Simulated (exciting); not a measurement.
LaF3, space group I4/mmm, F K edge of atom 2, with 8 F at 2.50 Å and 4 La at 2.67 Å (distorted cuboctahedral, site symmetry 4/mmm); the tensor is averaged over the atoms equivalent by symmetry. Method: exciting, all-electron LAPW+lo, LDA, exchange and screened direct term (singlet BSE), 4×4×4 shifted k points, 31 conduction bands, |G+q| up to 3 bohr⁻¹, full RPA screening with nempty = 53, Lorentzian half width 0.45 eV.

```xyz
4
Lattice="-1.8845 1.8845 3.2880 1.8845 -1.8845 3.2880 1.8845 1.8845 -3.2880" Properties=species:S:1:pos:R:3 pbc="T T T"
La    0.0000    0.0000    0.0000
F     0.0000    0.0000    3.2880
F     0.0000    1.8845    1.6440
F     1.8845    0.0000    1.6440
```

Energy from the Kohn–Sham onset, core level to the lowest empty state found on the meshes used; scaled to the maximum of the polarisation mean:

```
E (eV)  curve 1  curve 2
  -4.5     0.02     0.03
  -4.0     0.02     0.04
  -3.5     0.02     0.06
  -3.0     0.03     0.08
  -2.5     0.04     0.13
  -2.0     0.08     0.26
  -1.5     0.17     0.61
  -1.0     0.26     0.66
  -0.5     0.23     0.57
   0.0     0.20     0.73
   0.5     0.28     1.26
   1.0     0.38     1.24
   1.5     0.65     0.98
   2.0     0.73     0.68
   2.5     0.39     0.48
   3.0     0.21     0.30
   3.5     0.14     0.20
   4.0     0.11     0.15
   4.5     0.12     0.13
   5.0     0.13     0.14
   5.5     0.17     0.19
   6.0     0.20     0.23
   6.5     0.26     0.29
   7.0     0.29     0.36
   7.5     0.40     0.38
   8.0     0.44     0.37
   8.5     0.59     0.40
   9.0     0.82     0.37
   9.5     1.12     0.32
  10.0     1.15     0.34
  10.5     0.78     0.41
  11.0     0.60     0.42
  11.5     0.38     0.48
  12.0     0.28     0.50
  12.5     0.34     0.52
  13.0     0.51     0.61
  13.5     0.53     0.60
  14.0     0.55     0.47
  14.5     0.47     0.33
  15.0     0.40     0.26
  15.5     0.33     0.23
  16.0     0.29     0.21
  16.5     0.33     0.21
  17.0     0.23     0.22
  17.5     0.14     0.21
  18.0     0.11     0.23
  18.5     0.11     0.24
  19.0     0.11     0.24
  19.5     0.12     0.24
  20.0     0.11     0.19
  20.5     0.09     0.16
  21.0     0.09     0.15
  21.5     0.09     0.14
  22.0     0.11     0.13
  22.5     0.12     0.11
  23.0     0.11     0.11
  23.5     0.09     0.12
  24.0     0.08     0.13
  24.5     0.08     0.13
  25.0     0.08     0.14
```

Q: The curves are the diagonal elements of Im ε for ε ∥ c and ⊥ c. Which is which?

Curve 1: ε ∥ c, maxima 1.8 eV (0.80), 9.8 eV (1.23) and 13.9 eV (0.55); 2 lower ones aren't listed. Curve 2: ε ⊥ c, maxima -1.2 eV (0.74), 0.7 eV (1.34) and 13.2 eV (0.62); 3 lower ones aren't listed. A K edge probes the empty p states along ε, which follow the bonds' lengths and directions.

Measured cost of the runs behind these results (exciting, LDA, LAPW, LaF3, 4 atoms), all on 2 MPI ranks of Arm Neoverse V1, shared host:

| run | k-mesh | empty bands | wall time |
| --- | --- | --- | --- |
| SCF | 4×4×6 | – | 32 s |
| core-level BSE, from stored matrix elements | 4×4×4 | 31 | 16 min |

Each time is that of one step. Some steps read the files of earlier runs, which need not all be listed here.

[Banner, clock and machine lines of the logs are left out without a mark of their own.]

[Logs are printed without paths, hosts, clocks, repeated set-up lines and the standing remarks that a program may print on its own settings, such as how far it seeks lower states.]

[Hosts, paths, dates, database ids (printed as entryN), source tags and the programs' standing remarks are cut or masked in the printed files.]
